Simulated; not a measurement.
```
! title: Lattice dynamics of WS2 (P6_3/mmc)
! method: DFT PBEsol, scalar-relativistic, plane waves, PAW
! program: unnamed code
! settings of one run: cutoff 420 eV, 9×9×2 k-mesh, fixed occupations
! cost: 4 runs, 54 s in all on 4 threads of Intel Xeon Platinum 8559C (Emerald Rapids), shared host (the runs of this entry)
! notes: The database entry behind the starting cell differs from later determinations by our own check (an axis about 1.4 % long against later determinations). The program’s warnings: field response mesh resolution. With the field response the log warns that the k mesh is coarse for the force constants too, so the frequencies may not be converged. Spin-orbit coupling is left out, which can matter for the heavy elements here. These are harmonic frequencies at zero temperature: anharmonic shifts, linewidths and thermal expansion are left out.
! space group after relaxation (within 0.01 Å): P6_3/mmc
! volume per atom: 18.1 Å³
! gap on the k-mesh: 1.20 eV
! highest optical mode at the zone centre (no LO-TO term): 436 cm⁻¹
! top of the zone-centre spectrum with the field: 436 cm⁻¹
! lowest optical zone-centre mode: 19.5 cm⁻¹
! mean high-frequency dielectric constant: 10.8
! mean static dielectric constant: 10.9
! largest Born charge (third of the trace): -0.582 e
! imaginary modes at Γ (the only wavevector solved): none
CELL_PARAMETERS angstrom
3.14614 0.00000 0.00000
-1.57307 2.72464 0.00000
0.00000 0.00000 12.69834
ATOMIC_POSITIONS crystal
W 0.33333 0.66667 0.25000
W 0.66667 0.33333 0.75000
S 0.33333 0.66667 0.62655
S 0.66667 0.33333 0.12655
S 0.33333 0.66667 0.87345
S 0.66667 0.33333 0.37345
```

[Logs are printed without paths, hosts, clocks, repeated set-up lines and the standing remarks that a program may print on its own settings, such as how far it seeks lower states.]

[Hosts, paths, dates, database ids (printed as entryN), source tags and the programs' standing remarks are cut or masked in the printed files.]
